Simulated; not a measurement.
# Charge state +3 of H_C in SiC (P6_3mc)

One charge state (+3) of a hydrogen on a lattice site in SiC (P6_3mc), run in a cell of 108 host atoms with 1 C taken out and 1 H put in.

Program: an electronic-structure code. Level of theory: plane-wave PAW DFT, r2SCAN and HSE06; relaxation and single points of a defect supercell at fixed charge in a uniform background. Results are calculated unless marked as measured.

### 1. The structure

The cell holds 108 atoms: 54 Si, 53 C and 1 H. Its edges and angles: a = 9.236 Å, b = 9.236 Å, c = 15.108 Å, α = 90.0°, β = 90.0°, γ = 120.0°. It derives from SiC (space group P6_3mc). Nearest the centre at fractional (0.556, 0.444, 0.542): H59 at 0.00 Å, Si89 at 1.89 Å, Si53 at 1.89 Å, Si101 at 1.89 Å, Si51 at 1.89 Å, C23 at 3.08 Å, C47 at 3.08 Å, C11 at 3.08 Å. The cell carries charge +3.

Known beforehand: the electronic dielectric constant, (7.09, 7.09, 7.35), and the static one, (10.43, 10.43, 10.95), computed on the host (DFPT, PBEsol, on the r2SCAN cell), and a cell off the functional's own equilibrium shifts the ionic part.

The cell's shortest repeat is 9.2 Å.

### 2. Relaxation, r2SCAN

Random displacements of about 0.05 Å break the site symmetry at the start, so that the relaxation can reach a distorted minimum if there is one. Forces are taken at one point at (¼, ¼, ¼). The cell holds 3 electrons fewer than the neutral one, with a uniform background that keeps it neutral on the whole.

Input file qp3.relax/input.yaml:

```yaml
crystal:
  lattice:
    - [3.07866498, 0.0, 0.0]
    - [-1.53933249, 2.66620208, 0.0]
    - [0.0, 0.0, 15.1078644]
  atoms:
    - { symbol: Si, position: [0.333333, 0.666667, 0.832985] }
    - { symbol: Si, position: [0.666667, 0.333333, 0.332985] }
    - { symbol: Si, position: [0.666667, 0.333333, 0.666501] }
    - { symbol: Si, position: [0.333333, 0.666667, 0.166501] }
    - { symbol: Si, position: [0.0, 0.0, 0.499722] }
    - { symbol: Si, position: [0.0, 0.0, 0.999722] }
    - { symbol: C, position: [0.0, 0.0, 0.874367] }
    - { symbol: C, position: [0.0, 0.0, 0.374367] }
    - { symbol: C, position: [0.333333, 0.666667, 0.707997] }
    - { symbol: C, position: [0.666667, 0.333333, 0.207997] }
    - { symbol: C, position: [0.666667, 0.333333, 0.541528] }
    - { symbol: C, position: [0.333333, 0.666667, 0.041528] }
  supercell: [3, 3, 1]
  defects: [{ substitution: { at: 58, symbol: H } }]
total_charge: 3
basis:
  ecutwfc: 500
  xc_grid: 2
hamiltonian:
  xc: r2scan
  pseudopotentials: { kind: paw, paw: { folder: soft_1 } }
kpoints:
  mp_grid: { grid: [1, 1, 1], shift: [0.25, 0.25, 0.25] }
scf:
  occupations: { method: fixed }
  max_iter: 60
output:
  forces: true
  charged_corrections:
    epsilon: [7.09, 7.09, 7.35]
    static_epsilon: [10.43, 10.43, 10.95]
    defect_position: [0.555556, 0.444444, 0.541529]
relax:
  f_tol: 0.02
  max_steps: 60
  random_displacement: { amplitude: 0.05, seed: 4021 }
checkpoint:
  write: "../qp3.relax.run"
  compress: false
  write_wavefunctions: true
  write_every: 100000
```

On the command line:

```sh
$ dft run input.yaml --threads 8 --pin off --max-ram 18841MiB --backend cpu --events-out ev --progress --plain --runs-dir out
```

Numbers of over 12 decimals in the logs are rounded to 6 here.

Log:

```text
[... repeated set-up lines and file paths are left out, and long positions are rounded to six places ...]
Engine: dft, aarch64-unknown-linux-gnu
Pseudopotentials: kind: paw
Pseudopotential: Si, paw, valence charge 4, recommended cutoff 500 eV (meta_gga), soft_1/Si.paw
Pseudopotential: C, paw, valence charge 4, recommended cutoff 500 eV (meta_gga), soft_1/C.paw
Pseudopotential: H, paw, valence charge 1, recommended cutoff 500 eV (meta_gga), soft_1/H.paw
Functional definition: r2SCAN
  parameter k0 = 0.174
  parameter k1 = 0.065
  parameter a1 = 4.9479
  exchange = r2scan_x(k0 = k0, k1 = k1, a1 = a1)
  correlation = r2scan_c
Crystal: 108 atoms, lattice volume = 1116.095 Å³
Basis set: ecut = 500 eV, 28399 PW (Γ), exchange–correlation on 144×144×240 points (8 copies of the dense FFT grid, shifted against one another)
Bands: 321, of which v1, the nominal top of the filled ones, is band 213 counted from 1 (212 counted from 0)
Symmetry: 1 space group operations
k-points: 1
Non-local potential: Si, projectors of the file, l = 0: 2, l = 1: 2, l = 2: 1
Non-local potential: C, projectors of the file, l = 0: 2, l = 1: 2, l = 2: 1
Non-local potential: H, projectors of the file, l = 0: 2, l = 1: 1
PAW form: soft (Blöchl's): semilocal exchange-correlation on the pseudo side does not see the compensation charge
PAW frozen core: Si, regenerated for the run's functional (the file was generated under x = pbe(κ = 0.804, μ = 0.219515), c = pbe(β = 0.066725))
PAW frozen core: C, regenerated for the run's functional (the file was generated under x = pbe(κ = 0.804, μ = 0.219515), c = pbe(β = 0.066725))
PAW one-centre angular grid: Si, 302 points (default); XC on 160 Gauss nodes
PAW one-centre angular grid: C, 302 points (default); XC on 219 of its mesh's 2255 points in the sphere
PAW one-centre angular grid: H, 302 points (default); XC on 160 Gauss nodes
Initial density: superposition of atomic densities (chi_scale 0.1, normalization cell, long waves kept (reshape's long-wave potential 0.14 eV rms))
Initial wavefunctions: pseudopotential atomic-orbital guess
Functional: x = r2scan, c = r2scan; τ floored in thin density (d = 2e-4 eV/Å³)
SCF iter   1: F=—  HF=-47986.022144 eV  |F-HF|=—  |Δ(HF+E_count)|=         —  Δρ=1.36e-1  dr2=2.70e2  dr2_τ=2.76e1  ethr=3.10e-3  ⟨swp⟩=5.0  Hψ=1103  notcnv=0  defer=105
preconditioner: auto → Resta (q_TF=auto, 2.324 Å⁻¹)  ε∞=3.8  [insulator: Δε(μ)=3.140 eV  Ē_g=13.604 eV  n_scr=244 (ndim 8)  ℏωp=22.9 eV  f_vac=0.000  ε∞_Penn≈3.8]
SCF iter   2: F=—  HF=-47918.865119 eV  |F-HF|=—  |Δ(HF+E_count)|=    6.72e1  Δρ=4.84e-2  dr2=2.42e1  dr2_τ=3.17e0  ethr=3.10e-3  ⟨swp⟩=4.0  Hψ=672  notcnv=0  defer=106
SCF iter   3: F=—  HF=-47920.643125 eV  |F-HF|=—  |Δ(HF+E_count)|=    1.78e0  Δρ=1.95e-2  dr2=2.85e0  dr2_τ=8.38e-2  ethr=3.10e-3  ⟨swp⟩=3.0  Hψ=493  notcnv=0  defer=105
SCF iter   4: F=—  HF=-47921.235467 eV  |F-HF|=—  |Δ(HF+E_count)|=   5.92e-1  Δρ=2.51e-3  dr2=1.82e-1  dr2_τ=7.65e-3  ethr=6.69e-4  ⟨swp⟩=3.0  Hψ=544  notcnv=0  defer=106
SCF iter   5: F=—  HF=-47921.248521 eV  |F-HF|=—  |Δ(HF+E_count)|=   1.31e-2  Δρ=2.04e-3  dr2=4.32e-1  dr2_τ=2.31e-3  ethr=4.27e-5  ⟨swp⟩=3.0  Hψ=385  notcnv=0  defer=106
SCF iter   6: F=—  HF=-47921.230125 eV  |F-HF|=—  |Δ(HF+E_count)|=   1.84e-2  Δρ=8.44e-4  dr2=6.58e-2  dr2_τ=4.25e-4  ethr=4.27e-5  ⟨swp⟩=3.0  Hψ=342  notcnv=0  defer=106
SCF iter   7: F=—  HF=-47921.224874 eV  |F-HF|=—  |Δ(HF+E_count)|=   5.25e-3  Δρ=2.37e-4  dr2=3.40e-3  dr2_τ=1.77e-5  ethr=1.54e-5  ⟨swp⟩=3.0  Hψ=224  notcnv=0  defer=106
SCF iter   8: F=—  HF=-47921.224175 eV  |F-HF|=—  |Δ(HF+E_count)|=   6.99e-4  Δρ=7.02e-5  dr2=1.24e-4  dr2_τ=6.02e-6  ethr=7.98e-7  ⟨swp⟩=3.0  Hψ=483  notcnv=0  defer=106
SCF iter   9: F=—  HF=-47921.224165 eV  |F-HF|=—  |Δ(HF+E_count)|=   1.02e-5  Δρ=2.30e-5  dr2=2.83e-5  dr2_τ=4.25e-7  ethr=2.91e-8  ⟨swp⟩=2.0  Hψ=422  notcnv=0  defer=106
SCF iter  10: F=-47921.224161 eV  HF=-47921.224163 eV  |F-HF|=2.29e-6  |Δ(HF+E_count)|=   1.50e-6  Δρ=7.70e-6  dr2=2.74e-6  dr2_τ=5.78e-8  ethr=2.35e-9  ⟨swp⟩=4.0  Hψ=871  notcnv=0
SCF 1 converged in 10 iterations: F = -47921.224161 eV  dr2 = 2.74e-6
  greatest PAW one-centre occupation: 0.673 electrons in one spin orbital (limit 2), on the C atom at site 70 (counted from 0), in its partial waves of l = 0
relax step   1: F+E_penalty+E_count = -47921.22416119 eV  Δ(F+E_penalty+E_count) = +0.000e0 eV  max|allowed force component| = 3.219e0 eV/Å  Δτ_max = 0.0000 Å  (10 SCF iters, dr2 threshold 1.00e-5 eV, accepted)
[... the SCF cycles and remarks between the steps are left out from here to the last step ...]
relax step   2: F+E_penalty+E_count = -47925.60781694 eV  Δ(F+E_penalty+E_count) = -4.384e0 eV  max|allowed force component| = 1.845e0 eV/Å  Δτ_max = 0.1956 Å  (6 SCF iters, dr2 threshold 1.00e-4 eV, accepted)
relax step   3: F+E_penalty+E_count = -47926.81199623 eV  Δ(F+E_penalty+E_count) = -1.204e0 eV  max|allowed force component| = 3.848e-1 eV/Å  Δτ_max = 0.0857 Å  (6 SCF iters, dr2 threshold 1.00e-4 eV, accepted)
relax step   4: F+E_penalty+E_count = -47926.87522696 eV  Δ(F+E_penalty+E_count) = -6.323e-2 eV  max|allowed force component| = 2.740e-1 eV/Å  Δτ_max = 0.0637 Å  (5 SCF iters, dr2 threshold 9.26e-6 eV, accepted)
relax step   5: F+E_penalty+E_count = -47926.89159143 eV  Δ(F+E_penalty+E_count) = -1.636e-2 eV  max|allowed force component| = 1.916e-1 eV/Å  Δτ_max = 0.0766 Å  (5 SCF iters, dr2 threshold 4.69e-6 eV, accepted)
relax step   6: F+E_penalty+E_count = -47926.91505726 eV  Δ(F+E_penalty+E_count) = -2.347e-2 eV  max|allowed force component| = 2.468e-1 eV/Å  Δτ_max = 0.1957 Å  (5 SCF iters, dr2 threshold 1.80e-5 eV, accepted)
relax step   7: F+E_penalty+E_count = -47926.93523261 eV  Δ(F+E_penalty+E_count) = -2.018e-2 eV  max|allowed force component| = 2.334e-1 eV/Å  Δτ_max = 0.0653 Å  (4 SCF iters, dr2 threshold 2.98e-5 eV, accepted)
relax step   8: F+E_penalty+E_count = -47926.95120923 eV  Δ(F+E_penalty+E_count) = -1.598e-2 eV  max|allowed force component| = 1.170e-1 eV/Å  Δτ_max = 0.1077 Å  (4 SCF iters, dr2 threshold 4.87e-5 eV, accepted)
relax step   9: F+E_penalty+E_count = -47926.95316408 eV  Δ(F+E_penalty+E_count) = -1.955e-3 eV  max|allowed force component| = 1.009e-1 eV/Å  Δτ_max = 0.0452 Å  (5 SCF iters, dr2 threshold 3.44e-6 eV, accepted)
relax step  10: F+E_penalty+E_count = -47926.95670950 eV  Δ(F+E_penalty+E_count) = -3.545e-3 eV  max|allowed force component| = 2.115e-2 eV/Å  Δτ_max = 0.0303 Å  (4 SCF iters, dr2 threshold 2.56e-6 eV, accepted)
relax step  11: F+E_penalty+E_count = -47926.95683568 eV  Δ(F+E_penalty+E_count) = -1.262e-4 eV  max|allowed force component| = 2.271e-2 eV/Å  Δτ_max = 0.0144 Å  (5 SCF iters, accepted)
SCF iter   1: F=—  HF=-47926.957442 eV  |F-HF|=—  |Δ(HF+E_count)|=         —  Δρ=1.54e-4  dr2=2.90e-4  dr2_τ=1.67e-5  ethr=6.09e-7  ⟨swp⟩=5.0  Hψ=612  notcnv=0  defer=106
SCF iter   2: F=—  HF=-47926.957396 eV  |F-HF|=—  |Δ(HF+E_count)|=   4.59e-5  Δρ=8.29e-5  dr2=7.16e-5  dr2_τ=4.60e-7  ethr=6.82e-8  ⟨swp⟩=2.0  Hψ=330  notcnv=0  defer=102
SCF iter   3: F=—  HF=-47926.956944 eV  |F-HF|=—  |Δ(HF+E_count)|=   4.52e-4  Δρ=8.76e-6  dr2=8.91e-7  dr2_τ=6.56e-8  ethr=1.68e-8  ⟨swp⟩=2.0  Hψ=328  notcnv=0  defer=100
SCF iter   4: F=-47926.956945 eV  HF=-47926.956945 eV  |F-HF|=2.42e-9  |Δ(HF+E_count)|=   2.58e-7  Δρ=2.80e-6  dr2=9.72e-8  dr2_τ=8.44e-9  ethr=2.35e-11  ⟨swp⟩=5.0  Hψ=1124  notcnv=0
SCF 12 converged in 4 iterations: F = -47926.956945 eV  dr2 = 9.72e-8
relax step  12: F+E_penalty+E_count = -47926.95694455 eV  Δ(F+E_penalty+E_count) = -1.089e-4 eV  max|allowed force component| = 5.703e-3 eV/Å  Δτ_max = 0.0076 Å  (4 SCF iters, accepted)
NSCF: frozen V_eff on 1 k-points
the band table was solved once a step of the walk had ended and its energy, with any forces and stress, was formed, with the checks that follow a solve (1688 applications of the Hamiltonian). They found nothing against the state; [...]
iter 1 solved again at ethr=2.28e-11 eV; its pass at ethr=3.10e-3 eV (dr2=9.72e-8 eV) is discarded
SCF iter   1: F=—  HF=-47926.956945 eV  |F-HF|=—  |Δ(HF+E_count)|=         —  Δρ=2.80e-6  dr2=9.72e-8  dr2_τ=8.44e-9  ethr=2.28e-11  ⟨swp⟩=1.0  Hψ=894  notcnv=0
SCF iter   2: F=-47926.956945 eV  HF=-47926.956945 eV  |F-HF|=1.48e-8  |Δ(HF+E_count)|=   1.50e-8  Δρ=1.54e-6  dr2=2.58e-8  dr2_τ=7.39e-10  ethr=2.28e-11  ⟨swp⟩=3.0  Hψ=751  notcnv=0
SCF 13 converged in 2 iterations: F = -47926.956945 eV  dr2 = 2.58e-8
NSCF: frozen V_eff on 1 k-points
the band table was solved once a step of the walk had ended and its energy, with any forces and stress, was formed, with the checks that follow a solve (1035 applications of the Hamiltonian). They found nothing against the state; [...]
SCF converged after 2 iterations
Free energy (F): -47926.956945 eV
Harris-Foulkes:  -47926.956945 eV  (|F-HF|=1.48e-8)
Internal energy: -47926.956945 eV  (E = F + TS)
E sigma→0 (E₀):  -47926.956945 eV
Fermi energy:    9.118429 eV
--- Per-component energies (eV) ---
  E_band       = 1311.576029
  E_kinetic    = 7083.192637
  E_local      = -5286.565958  (includes V_loc(G=0)·N_el)
  E_nonlocal   = 2349.390501
  E_hartree    = 1816.844078
  E_xc         = -5407.263181
  E_vxc        = -6264.286748  (∫ρ·V_xc dr)
  E_paw        = -33370.530290  (= ΣΔE_a)
  E_vpaw       = -494.846060  (= ΣTr[D̂ρ^β])
  E_aug_tail   = 0.000727  (compensation charges beyond the density's cutoff)
  E_vtau       = 291.003302  (kinetic-family band-sum trace: ∫τ·v_τ [+ j·A + Jᵃ·Aᵃ] dr)
  E_ewald      = -15106.585056
  E_core_change = -5.440403  (= ΣΔE_core)
  E_smearing   = -0.000000  (= −TS)
  E_closure    = -0.000000  (closes the sum)
  E_deformation_potential = 53.998266  (in the stress; not in F)
  Σ components = -47926.956945   (vs F -47926.956945, Δ=0.00e0)
--- Forces (eV/Å), atoms counted from 1 ---
  atom   1  Si    -0.00036037    -0.00019625    -0.00036078
  atom   2  Si     0.00079835    -0.00161315    -0.00102213
  [... 8 atoms left out ...]
  atom  11  C      0.00160503     0.00165913    -0.00003996
  [... 11 atoms left out ...]
  atom  23  C      0.00128838    -0.00009273    -0.00005866
  [... 23 atoms left out ...]
  atom  47  C     -0.00177233     0.00147551    -0.00038513
  [... 3 atoms left out ...]
  atom  51  Si    -0.00018202     0.00122598    -0.00003777
  [... 1 atom left out ...]
  atom  53  Si    -0.00302123    -0.00127154    -0.00119283
  [... 5 atoms left out ...]
  atom  59  H     -0.00004775     0.00159303    -0.00040278
  [... 11 atoms left out ...]
  atom  71  C     -0.00078392     0.00202170    -0.00013096
  [... 17 atoms left out ...]
  atom  89  Si     0.00461408    -0.00255308    -0.00185982
  [... 11 atoms left out ...]
  atom 101  Si     0.00132503    -0.00567025     0.00155907
  [... 5 atoms left out ...]
  atom 107  C      0.00063486     0.00189745    -0.00078328
  [... 1 atom left out ...]
  max |Σ_I F_I| component: 4.19e-2 eV/Å
--- Charged-cell corrections in eV (Makov–Payne, q = +3.000 e, ε = [10.430, 10.430, 10.950]) ---
  F (periodic)     = -47926.956945  (uncorrected; the corrections below are reported, never added to it)
  E_corr1          = +1.498704  (monopole, q²α_M/2ε̄L, of the cell on which ε is isotropic)
  F Makov-Payne    = -47925.458240  (F + E_corr1; no measured alignment; for a localised charge, not one spread in a band: unchecked)
  no potential alignment in this run, which stands beside a crystal: run the host's input off dft write-host-input, and read the two finished runs by dft place-levels (neither reads a slab, a wire or a sheet, whose cell leaves a vacuum)
--- Band table (eV) ---
  k-point 0: bands = ["-6.6095", "-6.1971", "-6.1398", "-6.0591", [... 313 left out ...] "18.0045", "18.0409", "18.0826", "18.1108"]
--- Relaxed structure (12 steps of the walk, 12 accepted, 0 SCFs on fresh bases) ---
  F+E_penalty+E_count = -47926.95694455 eV   max|allowed force component| = 5.703e-3 eV/Å
  atoms:
    - { symbol: Si, position: [0.111282, 0.221588, 0.834231] }
    - { symbol: Si, position: [0.221473, 0.108421, 0.330728] }
    [... 8 atoms left out ...]
    - { symbol: C, position: [0.223430, 0.111250, 0.542206] }
    [... 11 atoms left out ...]
    - { symbol: C, position: [0.224939, 0.446911, 0.542395] }
    [... 23 atoms left out ...]
    - { symbol: C, position: [0.554108, 0.111760, 0.542246] }
    [... 3 atoms left out ...]
    - { symbol: Si, position: [0.556719, 0.444053, 0.688762] }
    [... 1 atom left out ...]
    - { symbol: Si, position: [0.297676, 0.315443, 0.492277] }
    [... 5 atoms left out ...]
    - { symbol: H, position: [0.575340, 0.426945, 0.531811] }
    [... 11 atoms left out ...]
    - { symbol: C, position: [0.554070, 0.776107, 0.542350] }
    [... 17 atoms left out ...]
    - { symbol: Si, position: [0.674765, 0.326347, 0.495901] }
    [... 11 atoms left out ...]
    - { symbol: Si, position: [0.685172, 0.702762, 0.492315] }
    [... 5 atoms left out ...]
    - { symbol: C, position: [0.889543, 0.777336, 0.542212] }
    [... 1 atom left out ...]
```

Elapsed: 2.2 min, on 8 threads of Arm Neoverse V2, shared host; peak memory 3 GiB.

Step by step:

```csv
step,energy less that of the first step (eV),largest force component (eV/Å)
1,0.0000,3.2193
2,-4.3837,1.8454
3,-5.5878,0.3848
4,-5.6511,0.2740
5,-5.6674,0.1916
6,-5.6909,0.2468
7,-5.7111,0.2334
8,-5.7270,0.1170
9,-5.7290,0.1009
10,-5.7325,0.0212
11,-5.7327,0.0227
12,-5.7328,0.0057
```

The atoms that moved most (Å, from the sites as typed, ahead of the random displacement, the mean shift of all atoms taken out):

```csv
atom,dx,dy,dz,length
Si51,0.007,-0.005,0.337,0.337
H59,0.258,-0.141,-0.146,0.329
Si53,-0.252,-0.145,-0.111,0.311
Si101,-0.001,0.287,-0.111,0.308
Si89,0.102,-0.057,-0.057,0.130
Si37,0.006,-0.013,0.060,0.061
Si85,0.014,0.002,0.059,0.061
Si49,0.000,0.000,0.060,0.060
```

The largest force component ends at 0.0057 eV/Å, within the tolerance of 0.02 eV/Å. The energy fell by 5.73 eV, counted from the randomly displaced start.

Neighbours of H59 at the end:

```csv
atom,distance (Å)
Si89,1.689
Si101,2.300
Si53,2.314
Si51,2.388
C92,2.796
C95,2.817
C47,2.823
Si50,3.036
C104,3.077
C56,3.084
C107,3.087
```

(Continued in part 2 of 2.)

[Logs are printed without paths, hosts, clocks, repeated set-up lines and the standing remarks that a program may print on its own settings, such as how far it seeks lower states.]

[Hosts, paths, dates, database ids (printed as entryN), source tags and the programs' standing remarks are cut or masked in the printed files.]

[A defect's name tells the site on which it was built; relaxed atoms can leave that site.]

[For some hosts the program warned that the k-mesh of the response run may be too coarse for force constants and the static dielectric constant; such warnings are not shown here.]
